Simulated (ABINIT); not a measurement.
# Excitons of AlP (F-43m): kernels and approximations, part 3 of 3

Aim: the absorption spectrum of AlP (F-43m) with electron-hole interaction, and what each part of the kernel does.

ABINIT 10.8.3; PBE and many-body steps on it, plane waves. Known limits of the many-body steps: not at the basis limit; coarse k mesh; bindings not settled in the k mesh.

So far. Step 10 (Empty states on the mesh, 8×8×8 mesh, 16 bands): On this mesh the gap is 1.564 eV. Step 11 (k mesh (8×8×8)): The lowest state lies at 4.031 eV, 0.185 eV under the direct gap.

The database entry behind the starting cell differs from later determinations by our own check (0.1 to 0.3 % short, probably kX units), so it need not match the best structure at ambient conditions.

**12. Empty states on the mesh, 10×10×10 mesh, 16 bands**

This step: DFT, PBE, plane waves, norm-conserving pseudopotentials.

Contents of run.abi:

```
acell 3*1.0 Angstrom
rprim 
  -0.000000000000 2.725500000000 2.725500000000
  2.725500000000 -0.000000000000 2.725500000000
  2.725500000000 2.725500000000 -0.000000000000
ntypat 2
znucl 13 15
natom 2
typat 1 2
xred 
  0.000000000000 0.000000000000 0.000000000000
  0.250000000000 0.250000000000 0.250000000000
pp_dirpath "pseudos"
pseudos "Al.upf, P.upf"
ecut 18
ngkpt 10 10 10
nshiftk 1
shiftk 0 0 0
kptopt 1
chksymbreak 0
iscf -2
irdden 1
istwfk *1
nband 16
nbdbuf 4
tolwfr 1e-09
nstep 60
prtvol 0
indata_prefix "in"
outdata_prefix "out"
tmpdata_prefix "tmp"
```

Run with:

```bash
$ OMP_NUM_THREADS=1 mpirun -n 8 abinit run.abi > log
```

Numbers of over 12 decimals in the logs are rounded to 6 here.

Output:

```text
.Version 10.8.3 of ABINIT. v10.8.2 released Aug 2026.

 Symmetries : space group F-4 3 m (#216); Bravais cF (face-center cubic)
[... echo of the input left out ...]
== DATASET  1 ==================================================================
-   mpi_nproc: 8, omp_nthreads: 1 (-1 if OMP is not activated)

--- !DatasetInfo
iteration_state: {dtset: 1, }
dimensions: {natom: 2, nkpt: 47, mband: 16, nsppol: 1, nspinor: 1, nspden: 1, mpw: 1010, }
cutoff_energies: {ecut:  18.0, pawecutdg:  -1.0, }
[...]
kpt#   1, nband= 16, wtk=  0.00100, kpt=  0.0000  0.0000  0.0000 (reduced coord)
  -0.28161    0.14241    0.14241    0.14241    0.26461    0.31015    0.31015    0.31015
   0.46655    0.46655    0.52201    0.59398    0.59398    0.59398    0.74059    1.01859
 prteigrs : prtvol=0 or 1, do not print more k-points.

== END DATASET(S) ==============================================================
================================================================================

 -outvars: echo values of variables after computation  --------
            nband          16
             nkpt          47
          spgroup         216
 [... the other variables as echoed above ...]

 Calculation completed.
```

Run time: 3.1 s. Hardware: 8 MPI ranks of Arm Neoverse V2, shared host; peak memory 0.4 GiB; 24 s of CPU time.

This step gave:

| Item | Value |
| --- | --- |
| gap | 1.564 eV |
| k of the valence top | 0, 0, 0 |
| k of the conduction bottom | 0.5, 0.5, 0 |
| least direct gap | 3.325 eV |
| k points computed | 47 |
| lowest point of the top converged band, above the valence top | 11.88 eV |

On this mesh the gap is 1.564 eV.

**13. k mesh (10×10×10)**

This step: Bethe-Salpeter equation on PBE with a scissors shift, plane waves, norm-conserving pseudopotentials.

Edit run.abi of step 12 so:

```diff
@@ -20,10 +20,21 @@
 chksymbreak 0
-iscf -2
+istwfk *1
+occopt 1
+irdwfk 1
+optdriver 99
+bs_calctype 1
+mbpt_sciss 0.891 eV
+bs_loband 2
+nband 5
+bs_exchange_term 1
+bs_coulomb_term 21
+bs_coupling 0
+bs_algorithm 1
+bs_freq_mesh 0 7 0.05 eV
+zcut 0.1 eV
+ecuteps 3
+ecutwfn 12
+inclvkb 2
+mdf_epsinf 8.14
 irdden 1
-istwfk *1
-nband 16
-nbdbuf 4
-tolwfr 1e-09
-nstep 60
-prtvol 0
 indata_prefix "in"
```

Output:

```text
.Version 10.8.3 of ABINIT. v10.8.2 released Aug 2026.

 Symmetries : space group F-4 3 m (#216); Bravais cF (face-center cubic)
[... echo of the input left out ...]
== DATASET  1 ==================================================================
-   mpi_nproc: 8, omp_nthreads: 1 (-1 if OMP is not activated)

--- !DatasetInfo
iteration_state: {dtset: 1, }
dimensions: {natom: 2, nkpt: 47, mband: 5, nsppol: 1, nspinor: 1, nspden: 1, mpw: 552, }
cutoff_energies: {ecut:  12.0, pawecutdg:  -1.0, }
[...]
Writing KS-RPA macroscopic dielectric function without local fields to file: out_RPA_NLF_MDF
 Writing GW-RPA macroscopic dielectric function without local fields to file: out_GW_NLF_MDF
 Writing EXC Macroscopic dielectric function to file: out_EXC_MDF

== END DATASET(S) ==============================================================
================================================================================

 -outvars: echo values of variables after computation  --------
           etotal      0.0000000000E+00
            nband           5
             nkpt          47
          spgroup         216
 [... the other variables as echoed above ...]

 Calculation completed.
```

It took 2.6 min on 8 MPI ranks; peak memory 0.85 GiB.

This step gave:

```yaml
direct_gap_of_the_transition_levels: 4.216 eV
transitions_in_the_window: 3000
first_strong_exciton_over_a_fiftieth_of_the_strongest_listed: 4.067 eV
lowest_state: 4.067 eV
binding_of_the_lowest_state_below_the_direct_gap: 0.1490 eV
coulomb_term_of_one_mesh_cell: 0.1463 eV
```

The binding is 1.0 times the screened Coulomb term of one mesh cell (0.15 eV), so it is not shown settled.

The lowest state lies at 4.067 eV, 0.149 eV under the direct gap.

The window of bands is narrower than in the first exciton run, so this row is not like for like with it.

**14. Empty states on the mesh, 12×12×12 mesh, 16 bands**

This step: DFT, PBE, plane waves, norm-conserving pseudopotentials.

Contents of run.abi:

```
acell 3*1.0 Angstrom
rprim 
  -0.000000000000 2.725500000000 2.725500000000
  2.725500000000 -0.000000000000 2.725500000000
  2.725500000000 2.725500000000 -0.000000000000
ntypat 2
znucl 13 15
natom 2
typat 1 2
xred 
  0.000000000000 0.000000000000 0.000000000000
  0.250000000000 0.250000000000 0.250000000000
pp_dirpath "pseudos"
pseudos "Al.upf, P.upf"
ecut 18
ngkpt 12 12 12
nshiftk 1
shiftk 0 0 0
kptopt 1
chksymbreak 0
iscf -2
irdden 1
istwfk *1
nband 16
nbdbuf 4
tolwfr 1e-09
nstep 60
prtvol 0
indata_prefix "in"
outdata_prefix "out"
tmpdata_prefix "tmp"
```

Output:

```text
.Version 10.8.3 of ABINIT. v10.8.2 released Aug 2026.

 Symmetries : space group F-4 3 m (#216); Bravais cF (face-center cubic)
[... echo of the input left out ...]
== DATASET  1 ==================================================================
-   mpi_nproc: 8, omp_nthreads: 1 (-1 if OMP is not activated)

--- !DatasetInfo
iteration_state: {dtset: 1, }
dimensions: {natom: 2, nkpt: 72, mband: 16, nsppol: 1, nspinor: 1, nspden: 1, mpw: 1018, }
cutoff_energies: {ecut:  18.0, pawecutdg:  -1.0, }
[...]
kpt#   1, nband= 16, wtk=  0.00058, kpt=  0.0000  0.0000  0.0000 (reduced coord)
  -0.28161    0.14241    0.14241    0.14241    0.26461    0.31015    0.31015    0.31015
   0.46655    0.46655    0.52201    0.59398    0.59398    0.59398    0.74059    1.01859
 prteigrs : prtvol=0 or 1, do not print more k-points.

== END DATASET(S) ==============================================================
================================================================================

 -outvars: echo values of variables after computation  --------
            nband          16
             nkpt          72
          spgroup         216
 [... the other variables as echoed above ...]

 Calculation completed.
```

The job ended after 3.8 s (8 MPI ranks; peak memory 0.45 GiB).

Numbers from this step:

- gap: 1.564 eV
- k of the valence top: 0, 0, 0
- k of the conduction bottom: 0.5, 0.5, 0
- least direct gap: 3.325 eV
- k points computed: 72
- lowest point of the top converged band, above the valence top: 11.97 eV

On this mesh the gap is 1.564 eV.

**15. k mesh (12×12×12)**

This step: Bethe-Salpeter equation on PBE with a scissors shift, plane waves, norm-conserving pseudopotentials.

Edit run.abi of step 14 so:

```diff
@@ -20,10 +20,21 @@
 chksymbreak 0
-iscf -2
+istwfk *1
+occopt 1
+irdwfk 1
+optdriver 99
+bs_calctype 1
+mbpt_sciss 0.891 eV
+bs_loband 2
+nband 5
+bs_exchange_term 1
+bs_coulomb_term 21
+bs_coupling 0
+bs_algorithm 1
+bs_freq_mesh 0 7 0.05 eV
+zcut 0.1 eV
+ecuteps 3
+ecutwfn 12
+inclvkb 2
+mdf_epsinf 8.14
 irdden 1
-istwfk *1
-nband 16
-nbdbuf 4
-tolwfr 1e-09
-nstep 60
-prtvol 0
 indata_prefix "in"
```

Output:

```text
.Version 10.8.3 of ABINIT. v10.8.2 released Aug 2026.

 Symmetries : space group F-4 3 m (#216); Bravais cF (face-center cubic)
[... echo of the input left out ...]
== DATASET  1 ==================================================================
-   mpi_nproc: 8, omp_nthreads: 1 (-1 if OMP is not activated)

--- !DatasetInfo
iteration_state: {dtset: 1, }
dimensions: {natom: 2, nkpt: 72, mband: 5, nsppol: 1, nspinor: 1, nspden: 1, mpw: 560, }
cutoff_energies: {ecut:  12.0, pawecutdg:  -1.0, }
[...]
Writing KS-RPA macroscopic dielectric function without local fields to file: out_RPA_NLF_MDF
 Writing GW-RPA macroscopic dielectric function without local fields to file: out_GW_NLF_MDF
 Writing EXC Macroscopic dielectric function to file: out_EXC_MDF

== END DATASET(S) ==============================================================
================================================================================

 -outvars: echo values of variables after computation  --------
           etotal      0.0000000000E+00
            nband           5
             nkpt          72
          spgroup         216
 [... the other variables as echoed above ...]

 Calculation completed.
```

Wall time 11 min (8 MPI ranks); peak memory 1.4 GiB; 87 min of CPU time.

This step gave:

```
direct gap of the transition levels                            : 4.216 eV
transitions in the window                                      : 5184
first strong exciton (over a fiftieth of the strongest listed) : 4.091 eV
lowest state                                                   : 4.091 eV
binding of the lowest state below the direct gap               : 0.1249 eV
Coulomb term of one mesh cell                                  : 0.1219 eV
```

The binding is 1.0 times the screened Coulomb term of one mesh cell (0.12 eV), so it is not shown settled.

The lowest state lies at 4.091 eV, 0.125 eV under the direct gap.

Mean over the three Cartesian directions of q; broadening 0.1 eV; transition window only. Limits: finite bands, cutoff and mesh; exciton not shown settled in the k mesh. ε₂ against photon energy; read off at these points:

```tsv
photon energy (eV)	BSE	no electron-hole interaction	Kohn-Sham, no shift
0.000	0	0	0
0.250	0.009	0.0073	0.0128
0.500	0.0183	0.0148	0.0261
0.750	0.0283	0.0228	0.0405
1.000	0.0391	0.0313	0.0567
1.250	0.0515	0.0409	0.0757
1.500	0.0658	0.0518	0.0987
1.750	0.0830	0.0645	0.128
2.000	0.104	0.0798	0.166
2.250	0.131	0.0987	0.219
2.500	0.167	0.122	0.296
2.750	0.217	0.154	0.421
3.000	0.289	0.197	0.652
3.250	0.401	0.258	1.29
3.500	0.595	0.351	3.25
3.750	0.997	0.509	8.89
4.000	2.30	0.840	16.3
4.250	7.45	1.85	21.5
4.450	17.9	4.75	27.3
4.500	18.0	6.24	26.9
4.750	27.1	10.4	21.8
5.000	23.1	20.6	14.1
5.250	18.5	25.8	6.06
5.350	15.4	27.3	4.29
5.500	12.7	24.7	4.84
5.750	9.15	17.0	2.19
6.000	3.79	11.5	1.99
6.250	3.36	4.27	1.96
6.500	1.67	3.34	1.46
6.750	1.83	2.29	1.01
```

The window of bands is narrower than in the first exciton run, so this row is not like for like with it.

**16. Triplet (no exchange term)**

Edit run.abi of step 15 so:

```diff
@@ -15,3 +15,3 @@
 ecut 18
-ngkpt 12 12 12
+ngkpt 4 4 4
 nshiftk 1
@@ -27,5 +27,5 @@
 bs_loband 2
-nband 5
-bs_exchange_term 1
-bs_coulomb_term 21
+nband 6
+bs_exchange_term 0
+bs_coulomb_term 11
 bs_coupling 0
@@ -37,4 +37,3 @@
 inclvkb 2
-mdf_epsinf 8.14
-irdden 1
+irdscr 1
 indata_prefix "in"
```

Output:

```text
.Version 10.8.3 of ABINIT. v10.8.2 released Aug 2026.

 Symmetries : space group F-4 3 m (#216); Bravais cF (face-center cubic)
[... echo of the input left out ...]
== DATASET  1 ==================================================================
-   mpi_nproc: 8, omp_nthreads: 1 (-1 if OMP is not activated)

--- !DatasetInfo
iteration_state: {dtset: 1, }
dimensions: {natom: 2, nkpt: 8, mband: 6, nsppol: 1, nspinor: 1, nspden: 1, mpw: 560, }
cutoff_energies: {ecut:  12.0, pawecutdg:  -1.0, }
[...]
Writing KS-RPA macroscopic dielectric function without local fields to file: out_RPA_NLF_MDF
 Writing GW-RPA macroscopic dielectric function without local fields to file: out_GW_NLF_MDF
 Writing EXC Macroscopic dielectric function to file: out_EXC_MDF

== END DATASET(S) ==============================================================
================================================================================

 -outvars: echo values of variables after computation  --------
           etotal      0.0000000000E+00
            nband           6
             nkpt           8
          spgroup         216
 [... the other variables as echoed above ...]

 Calculation completed.
```

Run time: 2.9 s. Hardware: 8 MPI ranks; peak memory 0.07 GiB.

The lowest triplet lies at 3.878 eV; without spin-orbit coupling triplets are dark, so no spectrum is read.

**17. First band above the last**

Edit run.abi of step 16 so:

```diff
@@ -26,5 +26,5 @@
 mbpt_sciss 0.891 eV
-bs_loband 2
+bs_loband 7
 nband 6
-bs_exchange_term 0
+bs_exchange_term 1
 bs_coulomb_term 11
@@ -33,3 +33,3 @@
 bs_freq_mesh 0 7 0.05 eV
-zcut 0.1 eV
+zcut 0.15 eV
 ecuteps 3
```

Output:

```text
.Version 10.8.3 of ABINIT. v10.8.2 released Aug 2026.

 Symmetries : space group F-4 3 m (#216); Bravais cF (face-center cubic)
================================================================================
 Values of the parameters that define the memory need of the present run
     intxc =       0    ionmov =       0      iscf =       7    lmnmax =       6
     lnmax =       6     mgfft =      24  mpssoang =       3    mqgrid =    3001
     natom =       2  nloc_mem =       1    nspden =       1   nspinor =       1
    nsppol =       1      nsym =      24    n1xccc =    2501    ntypat =       2
    occopt =       1   xclevel =       2
-    mband =           6        mffmem =           1         mkmem =           1
       mpw =         560          nfft =       13824          nkpt =           8
================================================================================
  Rough estimation (10% accuracy) of disk space for files :
================================================================================

--------------------------------------------------------------------------------
------------- Echo of variables that govern the present computation ------------
--------------------------------------------------------------------------------
 -outvars: echo values of preprocessed input variables --------
            acell      1.8897261259E+00  1.8897261259E+00  1.8897261259E+00 Bohr

     bs_algorithm           1
     bs_freq_mesh      0.00000000E+00  2.57245255E-01  1.83746611E-03 Hartree
        bs_loband           7
      chksymbreak           0
             ecut      1.20000000E+01 Hartree
          ecuteps      3.00000000E+00 Hartree
          ecutwfn      1.20000000E+01 Hartree
-          fftalg         312
           irdscr           1
[...]
Together with 24 symmetry operations and time-reversal symmetry
 yields    64 points in the full Brillouin Zone.

 vcoul_init : cutoff-mode = AUXILIARY_FUNCTION
 q-points for optical limit:   1
     1)      0.000010    0.000020    0.000030
 setmesh: FFT mesh size selected  =    18x   18x   18
          total number of points  =         5832

 ==== Fundamental parameters for the solution of the Bethe-Salpeter equation: ====
 Algorithm: Direct diagonalization.
 Dimension of the v, W matrices,  npweps  = 65
 Cutoff for the wavefunctions,    npwwfn  = 537
 Number of k-points in the IBZ,   nkibz   = 8
 Highest empty band included,     nband   = 6
 === Spin UP ===
 Number of resonant transitions          0
 Lowest occupied state                   7
 Highest occupied state                  4
 Lowest unoccupied state                 5
 Highest unoccupied state                6
 Minimum frequency [eV]           Emin    =   0.00
 Maximum frequency [eV]           Emax    =   7.00
 Frequency step [eV]              dE      =   0.05
 Lorentzian broadening [eV]       eta     =   0.15
 RPA L0 with KS energies and KS wavefunctions
 Scissors operator energy [eV] =          0.89
 Local fields effects (v term) included
 Excitonic effects (W term) included
 Full W_GG' included
 W is read from an external SCR file
 Resonant-only calculation (Hermitian case)

 Calculating epsilon_Macro(q-->0,w), along the following directions:
 q = (  0.946530  0.000000  0.000000) [r.l.u.]
 q = (  0.000000  0.946530  0.000000) [r.l.u.]
 q = (  0.000000  0.000000  0.946530) [r.l.u.]
 q = (  0.000000  0.819719  0.819719) [r.l.u.]
 q = (  0.819719  0.000000  0.819719) [r.l.u.]
 q = (  0.819719  0.819719  0.000000) [r.l.u.]
 Number of electrons calculated from density =    7.9998; Expected =    8.0000
 average of density, n =  0.029276
 r_s =    2.0128
 omega_plasma =   16.5049 [eV]

. Writing resonant excitonic Hamiltonian on file out_BSR; file size=   0.00 [Gb].

--- !ERROR
message: |
    Wrong number of transitions: my_hsize= 0

--- !ERROR
message: |
    Wrong number of transitions: my_hsize= 0

--- from the log ---
Wrong number of transitions: my_hsize= 0
```

Elapsed: 1.6 s, on 8 MPI ranks; peak memory 0.07 GiB.

The run stopped with an error after 1.6 s.

The program's words: Wrong number of transitions: my_hsize= 0

The fault put into this input: a window without a filled band.

**18. The runs together**

Times are wall times on 8 MPI ranks of Arm Neoverse V2, shared host, good to a factor of about two.

```tsv
run	mesh	transitions	broadening (eV)	direct gap (eV)	lowest state (eV)	binding (eV)	mesh cell's term (eV)	tallest peak (eV)	height	time
excitons	4×4×4	384	0.1	4.216	3.926	0.290	0.278	4.15	57.0	2.8 s
model screening	4×4×4	192	0.1	4.216	3.863	0.353	0.366	4.10	55.3	2 s
k mesh (6×6×6)	6×6×6	648	0.1	4.216	3.972	0.244	0.244	5.15	34.8	5.3 s
k mesh (8×8×8)	8×8×8	1536	0.1	4.216	4.031	0.185	0.183	5.00	37.0	28 s
k mesh (10×10×10)	10×10×10	3000	0.1	4.216	4.067	0.149	0.146	4.85	31.4	2.6 min
k mesh (12×12×12)	12×12×12	5184	0.1	4.216	4.091	0.125	0.122	4.75	27.1	11 min
triplet (no exchange term)	4×4×4	384	0.1	4.216	3.878	0.338	0.278	-	-	2.9 s
```

**19. What came out**

| Quantity | Value |
| --- | --- |
| excitons | lowest state 3.926 eV (not settled in the k mesh) |
| model screening | lowest state 3.863 eV (not settled in the k mesh) |
| k mesh (6×6×6) | lowest state 3.972 eV (not settled in the k mesh) |
| k mesh (8×8×8) | lowest state 4.031 eV (not settled in the k mesh) |
| k mesh (10×10×10) | lowest state 4.067 eV (not settled in the k mesh) |
| k mesh (12×12×12) | lowest state 4.091 eV (not settled in the k mesh) |
| triplet (no exchange term) | lowest state 3.878 eV (not settled in the k mesh) |

**Reading.** On the 4×4×4 mesh the lowest exciton lies at 3.926 eV, 0.290 eV below the direct gap; one cell of the mesh carries a screened Coulomb term of 0.28 eV, so this binding is not shown settled. Between the two densest meshes the binding falls by 0.99 of the fall in the mesh cell's term (the screened Coulomb energy of a charge repeated on the supercell that the mesh stands for). The binding is still 1.0 times that term, so the mesh does not resolve the exciton and no limit can be drawn. Model screening, against «excitons (4×4×4)»: the lowest state moves by −0.063 eV (keys changed: nband, bs_coulomb_term, irdscr, mdf_epsinf and irdden). k mesh (6×6×6), against «model screening (4×4×4)»: the lowest state moves by +0.109 eV (keys changed: ngkpt). k mesh (8×8×8), against «k mesh (6×6×6)»: the lowest state moves by +0.059 eV (keys changed: ngkpt). k mesh (10×10×10), against «k mesh (8×8×8)»: the lowest state moves by +0.036 eV (keys changed: ngkpt). k mesh (12×12×12), against «k mesh (10×10×10)»: the lowest state moves by +0.024 eV (keys changed: ngkpt). Triplet (no exchange term), against «excitons (4×4×4)»: the lowest state moves by −0.048 eV (keys changed: bs_exchange_term). Triplets are dark. A rigid shift treats all transitions alike. In the G0W0 table the openings from the upper filled bands to the empty bands at the same k run from +0.87 to +1.00 eV (median +0.94), where the shift is +0.89 eV, so peaks stand off by such differences. Lines within a few meV of each other can be one level split by numerical noise, or distinct levels. Screening is static and electronic alone, and only transitions inside the band window count. The 4×4×4 mesh is coarse for this cell, which bears on the long-range parts of exchange and screening.

[Paths, hosts, dates, memory and timing lines, banners, echoed tables and standing remarks are left out of the program output.]

[Logs are printed without paths, hosts, clocks, repeated set-up lines and the standing remarks that a program may print on its own settings, such as how far it seeks lower states.]

[Runs of the session that timed out or met a known fault of the program may be left out.]

[Hosts, paths, dates, database ids (printed as entryN), source tags and the programs' standing remarks are cut or masked in the printed files.]

[G0W0 gaps are taken among the corrected bands and points alone; a level outside them can change the order at an edge.]

[Where the unnamed code stands beside ABINIT at settings called matched, ABINIT's density can come from a denser mesh and the files from another edition; pairs whose starting gaps differed by over 0.03 eV were left out, so agreement reads better than it is.]
